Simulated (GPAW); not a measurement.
# ZrB2: what the settings do to the optical spectrum

How far do the settings move the optical read-outs of ZrB2?

Main program and level: GPAW 26.7.0; DFT, PBE, plane-wave PAW (GPAW data sets), scalar-relativistic, RPA, optical limit.

**1. Starting point**

It takes space group P6/mmm (No. 191, hexagonal). The conventional cell has a = 3.170 Å, b = 3.170 Å, c = 3.533 Å, α = 90.00°, β = 90.00°, γ = 120.00°. Nearest to Zr lie 12 B at 2.54 Å. B has 3 B at 1.83 Å and 6 Zr at 2.54 Å nearest. Farther neighbours are not listed.

As a file:

```cif
data_structure
_symmetry_space_group_name_H-M 'P6/mmm'
_symmetry_Int_Tables_number 191
_cell_length_a 3.1700
_cell_length_b 3.1700
_cell_length_c 3.5330
_cell_angle_alpha 90.000
_cell_angle_beta 90.000
_cell_angle_gamma 120.000
_cell_volume 30.75
loop_
_atom_site_label
_atom_site_type_symbol
_atom_site_symmetry_multiplicity
_atom_site_Wyckoff_symbol
_atom_site_fract_x
_atom_site_fract_y
_atom_site_fract_z
_atom_site_occupancy
Zr1 Zr 1 a 0.00000 0.00000 0.00000 1
B1 B 2 d 0.66667 0.33333 0.50000 1
```

**2. Ground state**

The self-consistent density comes first; it also tells whether there is a gap, which decides the occupations and the need for a Drude term.

This step: DFT, PBE, plane-wave PAW (GPAW data sets), scalar-relativistic, ground state (GPAW 26.7.0).

gs.py reads:

```python
from ase import Atoms
from ase.dft.bandgap import bandgap
from gpaw import GPAW, PW, FermiDirac

atoms = Atoms(['Zr', 'B', 'B'],
              cell=[[3.170000000002, 0.000000000000, 0.000000000000],
                    [-1.585000000001, 2.745300529998, 0.000000000000],
                    [0.000000000000, 0.000000000000, 3.533000000000]],
              scaled_positions=[[0.000000000000, 0.000000000000, 0.000000000000],
                                [0.666666666667, 0.333333333333, 0.500000000000],
                                [0.333333333333, 0.666666666667, 0.500000000000]],
              pbc=[True, True, True])
atoms.calc = GPAW(mode=PW(400), xc='PBE', kpts={'size': (9, 9, 6), 'gamma': True},
                  occupations=FermiDirac(0.05), maxiter=150, txt='gs.txt')
print('energy (eV)', atoms.get_potential_energy())
print('Fermi level (eV)', atoms.calc.get_fermi_level())
print('valence electrons', atoms.calc.get_number_of_electrons())
print('gap (eV)', bandgap(atoms.calc, output=None)[0])
print('direct gap (eV)', bandgap(atoms.calc, direct=True, output=None)[0])
atoms.calc.write('gs.gpw')
```

The run is started by

```bash
$ OMP_NUM_THREADS=1 python gs.py
```

Numbers of over 12 decimals in the logs are rounded to 6 here.

Output:

```text
__  _  _
 | _ |_)|_||  |
 |__||  | ||/\| - 26.7.0

Versions:
  Python: 3.12.14
  ASE:    3.29.0
  Numpy:  2.5.5
  Scipy:  1.18.1
  Libxc:  7.0.0

Input parameters:
  mode=PW(ecut=400.0),
  kpts=MonkhorstPack(size=(9, 9, 6), gamma=True),
  maxiter=150,
  occupations=Occupations(name='fermi-dirac', width=0.05, fixmagmom=False),
  xc=XC(name='PBE')

Diagonalizing LCAO Hamiltonian
Converting LCAO to pw mode

         B  B

[...]
| band index |      eig [eV] | occ [0-2] |
|          0 |       -36.668 |     2.000 |
|          1 |       -14.870 |     2.000 |
|          2 |       -14.313 |     2.000 |
[...]
|         13 |        17.113 |     0.000 |
|         14 |        17.113 |     0.000 |

No gap
No difference between direct/indirect transitions

--- standard output ---
energy (eV) -23.783468
Fermi level (eV) 11.997869
valence electrons 18.0
gap (eV) 0.0
direct gap (eV) 0.0
[key lines of the parts left out:]
Converged in 8 steps
Free energy:     -23.785239
dipole moment: (-5.770335, -9.994513, -12.862203)  # |e|*Ang
```

The job ended after 9 s (1 thread of Arm Neoverse V1, shared host; peak memory 0.13 GiB).

Numbers from this step:

- energy: -23.78 eV
- Fermi energy: 12.00 eV
- electrons: 18

There are states at the Fermi level within the smearing, so the occupations stay smeared and the carriers get a Drude term.

**3. Bands for the response**

The response needs many more empty bands than the density does.

This step: DFT, PBE, plane-wave PAW (GPAW data sets), scalar-relativistic, bands at fixed density (GPAW 26.7.0).

nscf.py reads:

```python
from ase.dft.bandgap import bandgap
from gpaw import GPAW, FermiDirac

calc = GPAW('gs.gpw').fixed_density(kpts={'size': (18, 18, 18), 'gamma': True}, nbands=33, convergence={'bands': 27},
                                    occupations=FermiDirac(0.05), txt='nscf.txt')
print('gap (eV)', bandgap(calc, output=None)[0])
print('direct gap (eV)', bandgap(calc, direct=True, output=None)[0])
print('top band over the Fermi level (eV)', min(calc.get_eigenvalues(kpt=k)[26] for k in range(len(calc.get_ibz_k_points()))) - calc.get_fermi_level())
calc.write('full.gpw', mode='all')
```

The run is started by

```bash
$ OMP_NUM_THREADS=1 python nscf.py
```

Output:

```text
Diagonalizing LCAO Hamiltonian
Converting LCAO to pw mode
convergence criteria:
- Maximum integral of absolute [eigenst]ate change: 4e-08 eV^2 / valence electron
maximum number of iterations: 150

SCF iterations
|iter     |      energy | eigst |  dens |
|iter:   1||             | +2.50 |       |
|iter:   2||             | +0.60 |       |
|iter:   3||             | -1.03 |       |
|iter:   4||             | -2.66 |       |
|iter:   5||             | -4.23 |       |
|iter:   6||             | -5.78 |       |
|iter:   7||             | -7.14 |       |
|iter:   8||             | -7.92c|       |
SCF steps: 8
  __  _  _
 | _ |_)|_||  |
 |__||  | ||/\| - 26.7.0

Versions:
  Python: 3.12.14
  ASE:    3.29.0
  Numpy:  2.5.5
  Scipy:  1.18.1
  Libxc:  7.0.0

Input parameters:
  mode=PW(ecut=400.0),
  convergence={'bands': 27},
  gpts=array([15, 15, 18]),
  kpts=MonkhorstPack(size=(18, 18, 18), gamma=True),
  maxiter=150,
  nbands=33,
  occupations=Occupations(name='fermi-dirac', width=0.05, fixmagmom=False),
  parallel={},
  xc=XC(name='PBE')

--- standard output ---
gap (eV) 0.0
direct gap (eV) 0.0
top band over the Fermi level (eV) 24.609391
```

Elapsed: 1.8 min, on 1 thread; peak memory 0.3 GiB.

**4. Dielectric function, RPA**

Local fields let the induced charge screen the field inside the cell, which as a rule lowers ε, most along directions where the density is uneven.

This step: DFT, PBE, plane-wave PAW (GPAW data sets), scalar-relativistic, RPA, optical limit (GPAW 26.7.0).

df.py reads:

```python
from gpaw.response.df import DielectricFunction

df = DielectricFunction('full.gpw', frequencies={'type': 'nonlinear', 'domega0': 0.03, 'omega2': 8},
                        ecut=80,
                        eta=0.1,
                        nbands=27,
                        rate=0.1,
                        txt='df.txt')
for direction in ['x', 'z']:
    df.get_dielectric_function(xc='RPA', direction=direction, filename=f'df_{direction}.csv')
```

The run is started by

```bash
$ OMP_NUM_THREADS=1 python df.py
```

Output:

```text
Using integrator: PointIntegrator
NonLinearFrequencyDescriptor(from 0.000 to 77.986 eV, 517 points)
Nonperiodic BCs:  [False False False]
Using integrator: PointIntegrator
NonLinearFrequencyDescriptor(from 0.000 to 77.986 eV, 517 points)
Nonperiodic BCs:  [False False False]
Using integrator: PointIntegrator

Calculating chi0 body with:
    Ground state adapter containing:
    Number of spins: 1
    Number of kpoints: 5832
    Number of irreducible kpoints: 370
    Number of completely occupied states: 8
    Number of partially occupied states: 10

[...]
Integral kind: spectral function wings

Calculating drude chi0 with:
    Number of frequency points:517
    Plasma frequency decay rate: 0.1 eV

    Ground state adapter containing:
    Number of spins: 1
    Number of kpoints: 5832
    Number of irreducible kpoints: 370
    Number of completely occupied states: 8
    Number of partially occupied states: 10

Symmetries of q_c:
    Direct symmetries (Uq -> q): 24
    Indirect symmetries (TUq -> q): 0
In total 24 allowed symmetries.

370 groups of equivalent kpoints. 93.655693% reduction.

Integral kind: intraband
Plasma frequency:
[[4.51+0.j 0.  +0.j 0.  +0.j]
 [0.  +0.j 4.51+0.j 0.  +0.j]
 [0.  +0.j 0.  +0.j 5.01+0.j]]
```

The job ended after 23 s (1 thread; peak memory 0.32 GiB).

Numbers from this step:

```
main peak of the optical conductivity above 1 eV, first axis : 10.15 eV
```

The Im ε has structure finer than the step of the table below, so its rows give means over 0.5 eV, whole bins alone (the curve runs from 0.305 to 19.9 eV). Peaks (eV: height): E ∥ x 0.78: 38.0, 1.08: 37.1; E ∥ z 0.78: 54.0.

Im ε against photon energy; means over each step:

| photon energy (eV) | E ∥ x | E ∥ z |
| --- | --- | --- |
| 1.0 | 35.0 | 36.4 |
| 1.5 | 24.1 | 22.7 |
| 2.0 | 20.9 | 22.6 |
| 2.5 | 15.9 | 17.1 |
| 3.0 | 12.9 | 12.5 |
| 3.5 | 11.8 | 13.7 |
| 4.0 | 9.64 | 11.8 |
| 4.5 | 8.96 | 9.85 |
| 5.0 | 8.37 | 8.57 |
| 5.5 | 8.16 | 8.41 |
| 6.0 | 7.56 | 6.80 |
| 6.5 | 6.97 | 6.99 |
| 7.0 | 7.38 | 8.15 |
| 7.5 | 7.38 | 8.51 |
| 8.0 | 6.83 | 7.11 |
| 8.5 | 7.35 | 8.28 |
| 9.0 | 7.12 | 6.49 |
| 9.5 | 6.39 | 5.69 |
| 10.0 | 6.71 | 5.58 |
| 10.5 | 5.37 | 4.48 |
| 11.0 | 3.80 | 3.25 |
| 11.5 | 3.40 | 2.49 |
| 12.0 | 3.09 | 2.35 |
| 12.5 | 2.46 | 2.07 |
| 13.0 | 2.33 | 1.68 |
| 13.5 | 1.95 | 1.59 |
| 14.0 | 1.72 | 1.42 |
| 14.5 | 1.40 | 1.14 |
| 15.0 | 1.15 | 1.01 |
| 15.5 | 1.09 | 0.952 |
| 16.0 | 0.944 | 0.899 |
| 16.5 | 0.839 | 0.641 |
| 17.0 | 0.760 | 0.536 |
| 17.5 | 0.708 | 0.584 |
| 18.0 | 0.639 | 0.549 |
| 18.5 | 0.550 | 0.533 |
| 19.0 | 0.512 | 0.454 |
| 19.5 | 0.413 | 0.426 |

**5. Broadening, 0.3 eV**

The broadening is typed; it stands in for lifetimes and for the finite mesh, and it sets peak heights.

df.py reads:

```python
from gpaw.response.df import DielectricFunction

df = DielectricFunction('full.gpw', frequencies={'type': 'nonlinear', 'domega0': 0.03, 'omega2': 8},
                        ecut=80,
                        eta=0.3,
                        nbands=27,
                        rate=0.1,
                        txt='df.txt')
for direction in ['x']:
    df.get_dielectric_function(xc='RPA', direction=direction, filename=f'df_{direction}.csv')
```

The run is started by

```bash
$ OMP_NUM_THREADS=1 python df.py
```

Output:

```text
Using integrator: PointIntegrator
NonLinearFrequencyDescriptor(from 0.000 to 77.986 eV, 517 points)
Nonperiodic BCs:  [False False False]
Using integrator: PointIntegrator
NonLinearFrequencyDescriptor(from 0.000 to 77.986 eV, 517 points)
Nonperiodic BCs:  [False False False]
Using integrator: PointIntegrator

Calculating chi0 body with:
    Ground state adapter containing:
    Number of spins: 1
    Number of kpoints: 5832
    Number of irreducible kpoints: 370
    Number of completely occupied states: 8
    Number of partially occupied states: 10

[...]
Integral kind: spectral function wings

Calculating drude chi0 with:
    Number of frequency points:517
    Plasma frequency decay rate: 0.1 eV

    Ground state adapter containing:
    Number of spins: 1
    Number of kpoints: 5832
    Number of irreducible kpoints: 370
    Number of completely occupied states: 8
    Number of partially occupied states: 10

Symmetries of q_c:
    Direct symmetries (Uq -> q): 24
    Indirect symmetries (TUq -> q): 0
In total 24 allowed symmetries.

370 groups of equivalent kpoints. 93.655693% reduction.

Integral kind: intraband
Plasma frequency:
[[4.51+0.j 0.  +0.j 0.  +0.j]
 [0.  +0.j 4.51+0.j 0.  +0.j]
 [0.  +0.j 0.  +0.j 5.01+0.j]]
```

Elapsed: 23 s, on 1 thread; peak memory 0.32 GiB.

Numbers from this step:

- main peak of the optical conductivity above 1 eV, first axis: 10.01 eV

The Im ε has structure finer than the step of the table below, so its rows give means over 1 eV, whole bins alone (the curve runs from 0.305 to 19.9 eV). Peaks (eV: height): base run 0.8: 38.0, 1.1: 37.1.

The runs together. Table of Im ε by photon energy; means over each step:

| photon energy (eV) | base run | broadening, 0.3 eV |
| --- | --- | --- |
| 1 | 34.2 | 29.1 |
| 2 | 19.9 | 18.6 |
| 3 | 12.6 | 12.7 |
| 4 | 10.5 | 10.0 |
| 5 | 8.23 | 8.29 |
| 6 | 7.54 | 7.49 |
| 7 | 7.35 | 7.17 |
| 8 | 7.09 | 6.95 |
| 9 | 6.95 | 6.73 |
| 10 | 6.40 | 6.03 |
| 11 | 3.97 | 4.11 |
| 12 | 3.04 | 3.06 |
| 13 | 2.26 | 2.32 |
| 14 | 1.71 | 1.76 |
| 15 | 1.17 | 1.26 |
| 16 | 0.960 | 1.01 |
| 17 | 0.765 | 0.812 |
| 18 | 0.630 | 0.668 |
| 19 | 0.509 | 0.535 |

The conductivity's main peak above 1 eV goes from 10.1 to 10.0 eV, at about the same cost with the bands' step included (this step alone took 23 s, against 23 s). The two runs hold different numbers of directions, so their times don't compare closely.

**6. Local-field cutoff, 130 eV**

The size of the dielectric matrix is changed.

df.py reads:

```python
from gpaw.response.df import DielectricFunction

df = DielectricFunction('full.gpw', frequencies={'type': 'nonlinear', 'domega0': 0.03, 'omega2': 8},
                        ecut=130,
                        eta=0.1,
                        nbands=27,
                        rate=0.1,
                        txt='df.txt')
for direction in ['z']:
    df.get_dielectric_function(xc='RPA', direction=direction, filename=f'df_{direction}.csv')
```

The run is started by

```bash
$ OMP_NUM_THREADS=1 python df.py
```

Output:

```text
Using integrator: PointIntegrator
NonLinearFrequencyDescriptor(from 0.000 to 77.986 eV, 517 points)
Nonperiodic BCs:  [False False False]
Using integrator: PointIntegrator
NonLinearFrequencyDescriptor(from 0.000 to 77.986 eV, 517 points)
Nonperiodic BCs:  [False False False]
Using integrator: PointIntegrator

Calculating chi0 body with:
    Ground state adapter containing:
    Number of spins: 1
    Number of kpoints: 5832
    Number of irreducible kpoints: 370
    Number of completely occupied states: 8
    Number of partially occupied states: 10

[...]
Integral kind: spectral function wings

Calculating drude chi0 with:
    Number of frequency points:517
    Plasma frequency decay rate: 0.1 eV

    Ground state adapter containing:
    Number of spins: 1
    Number of kpoints: 5832
    Number of irreducible kpoints: 370
    Number of completely occupied states: 8
    Number of partially occupied states: 10

Symmetries of q_c:
    Direct symmetries (Uq -> q): 24
    Indirect symmetries (TUq -> q): 0
In total 24 allowed symmetries.

370 groups of equivalent kpoints. 93.655693% reduction.

Integral kind: intraband
Plasma frequency:
[[4.51+0.j 0.  +0.j 0.  +0.j]
 [0.  +0.j 4.51+0.j 0.  +0.j]
 [0.  +0.j 0.  +0.j 5.01+0.j]]
```

Elapsed: 28 s, on 1 thread; peak memory 0.52 GiB.

This step gave:

* main peak of the conductivity above 1 eV, E along z: 8.558 eV

The Im ε has structure finer than the step of the table below, so its rows give means over 1 eV, whole bins alone (the curve runs from 0.305 to 19.9 eV). Peaks (eV: height): base run 0.8: 54.0; local-field cutoff, 130 eV 0.8: 54.0.

The runs together. Im ε against photon energy; means over each step:

| photon energy (eV) | base run | local-field cutoff, 130 eV |
| --- | --- | --- |
| 1 | 34.1 | 34.1 |
| 2 | 21.8 | 21.8 |
| 3 | 13.0 | 13.0 |
| 4 | 12.3 | 12.3 |
| 5 | 8.67 | 8.66 |
| 6 | 7.24 | 7.22 |
| 7 | 7.90 | 7.87 |
| 8 | 7.70 | 7.66 |
| 9 | 6.74 | 6.73 |
| 10 | 5.42 | 5.45 |
| 11 | 3.34 | 3.36 |
| 12 | 2.30 | 2.30 |
| 13 | 1.77 | 1.77 |
| 14 | 1.37 | 1.38 |
| 15 | 1.02 | 1.02 |
| 16 | 0.867 | 0.870 |
| 17 | 0.559 | 0.560 |
| 18 | 0.549 | 0.550 |
| 19 | 0.466 | 0.466 |

**7. Carrier damping, 0.4 eV**

The carriers' scattering rate is a typed number in the Drude term.

df.py reads:

```python
from gpaw.response.df import DielectricFunction

df = DielectricFunction('full.gpw', frequencies={'type': 'nonlinear', 'domega0': 0.03, 'omega2': 8},
                        ecut=80,
                        eta=0.1,
                        nbands=27,
                        rate=0.4,
                        txt='df.txt')
for direction in ['x']:
    df.get_dielectric_function(xc='RPA', direction=direction, filename=f'df_{direction}.csv')
```

The run is started by

```bash
$ OMP_NUM_THREADS=1 python df.py
```

Output:

```text
Using integrator: PointIntegrator
NonLinearFrequencyDescriptor(from 0.000 to 77.986 eV, 517 points)
Nonperiodic BCs:  [False False False]
Using integrator: PointIntegrator
NonLinearFrequencyDescriptor(from 0.000 to 77.986 eV, 517 points)
Nonperiodic BCs:  [False False False]
Using integrator: PointIntegrator

Calculating chi0 body with:
    Ground state adapter containing:
    Number of spins: 1
    Number of kpoints: 5832
    Number of irreducible kpoints: 370
    Number of completely occupied states: 8
    Number of partially occupied states: 10

[...]
Integral kind: spectral function wings

Calculating drude chi0 with:
    Number of frequency points:517
    Plasma frequency decay rate: 0.4 eV

    Ground state adapter containing:
    Number of spins: 1
    Number of kpoints: 5832
    Number of irreducible kpoints: 370
    Number of completely occupied states: 8
    Number of partially occupied states: 10

Symmetries of q_c:
    Direct symmetries (Uq -> q): 24
    Indirect symmetries (TUq -> q): 0
In total 24 allowed symmetries.

370 groups of equivalent kpoints. 93.655693% reduction.

Integral kind: intraband
Plasma frequency:
[[4.51+0.j 0.  +0.j 0.  +0.j]
 [0.  +0.j 4.51+0.j 0.  +0.j]
 [0.  +0.j 0.  +0.j 5.01+0.j]]
```

Elapsed: 25 s, on 1 thread; peak memory 0.32 GiB.

Numbers from this step:

```
main peak of the optical conductivity above 1 eV, first axis : 10.15 eV
```

The runs together. Im ε against photon energy; read off at these points:

| photon energy (eV) | base run | carrier damping, 0.4 eV |
| --- | --- | --- |
| 0.50 | 56.7 | - |
| 0.78 | 38.0 | - |
| 1.00 | 33.9 | - |
| 1.08 | 37.0 | - |
| 1.50 | 21.5 | 24.5 |
| 2.00 | 20.2 | 21.6 |
| 2.17 | 22.6 | 23.7 |
| 2.50 | 15.8 | 16.5 |
| 3.00 | 12.0 | 12.4 |
| 3.50 | 12.2 | 12.4 |
| 4.00 | 8.99 | 9.18 |
| 4.50 | 9.02 | 9.15 |
| 5.00 | 8.26 | 8.36 |
| 5.50 | 7.58 | 7.66 |
| 6.00 | 7.39 | 7.45 |
| 6.50 | 6.64 | 6.68 |
| 7.00 | 7.26 | 7.29 |
| 7.50 | 7.30 | 7.33 |
| 8.00 | 6.73 | 6.75 |
| 8.50 | 7.55 | 7.57 |
| 9.00 | 7.36 | 7.38 |
| 9.50 | 6.40 | 6.41 |
| 10.00 | 6.78 | 6.79 |
| 10.50 | 5.29 | 5.30 |
| 11.00 | 3.70 | 3.71 |
| 11.50 | 3.50 | 3.50 |
| 12.00 | 3.18 | 3.18 |
| 12.50 | 2.46 | 2.46 |
| 13.00 | 2.41 | 2.42 |
| 13.50 | 1.99 | 1.99 |
| 14.00 | 1.69 | 1.70 |
| 14.50 | 1.36 | 1.37 |
| 15.00 | 1.14 | 1.14 |
| 15.50 | 1.12 | 1.12 |
| 16.00 | 0.942 | 0.945 |
| 16.50 | 0.843 | 0.846 |
| 17.00 | 0.767 | 0.769 |
| 17.50 | 0.685 | 0.687 |
| 18.00 | 0.650 | 0.652 |
| 18.50 | 0.570 | 0.572 |
| 19.00 | 0.513 | 0.515 |
| 19.50 | 0.402 | 0.403 |

The conductivity's main peak above 1 eV stays at 10.1 eV, at about the same cost with the bands' step included (this step alone took 25 s, against 23 s). The two runs hold different numbers of directions, so their times don't compare closely.

**8. Runs side by side**

Missteps, static runs and runs along another axis are left out of this table.

Times include the step that made the bands; memory is that of the last step alone.

Times are for 1 thread of Arm Neoverse V1, shared host. The runs compared:

| no. | run | main peak of the optical conductivity above 1 eV, first axis (eV) | time | memory (GiB) |
| --- | --- | --- | --- | --- |
| 1 | dielectric function, RPA | 10.15 | 2.2 min | 0.32 |
| 2 | broadening, 0.3 eV | 10.01 | 2.2 min | 0.32 |
| 3 | carrier damping, 0.4 eV | 10.15 | 2.2 min | 0.32 |

**9. Results**

| Property | Result |
| --- | --- |
| main peak of the optical conductivity above 1 eV, first axis | 10.1 eV |

What this shows: The conductivity's main peak above 1 eV moves most in “broadening, 0.3 eV” (-1 %). It changes by under 1 % in “carrier damping, 0.4 eV”. The carriers' damping of 0.1 eV is typed, not computed; it shapes the response at the lowest energies. The sum runs over mesh points, so small or evenly spaced maxima can still be ripples of the mesh. In this version of GPAW the matrix elements of the optical limit are incomplete, which can lower ε − 1 by up to a tenth where first-row anions or d states rule, and shift it by more in d metals. GPAW's carrier term has the form −ωp²/(ω + i·rate)², which damps like twice the rate and fails at low energy, so the curves leave the lowest energies out.

[Machine, clock and banner lines and Python warnings are left out of the logs.]

[Logs are printed without paths, hosts, clocks, repeated set-up lines and the standing remarks that a program may print on its own settings, such as how far it seeks lower states.]

[Hosts, paths, dates, database ids (printed as entryN), source tags and the programs' standing remarks are cut or masked in the printed files.]
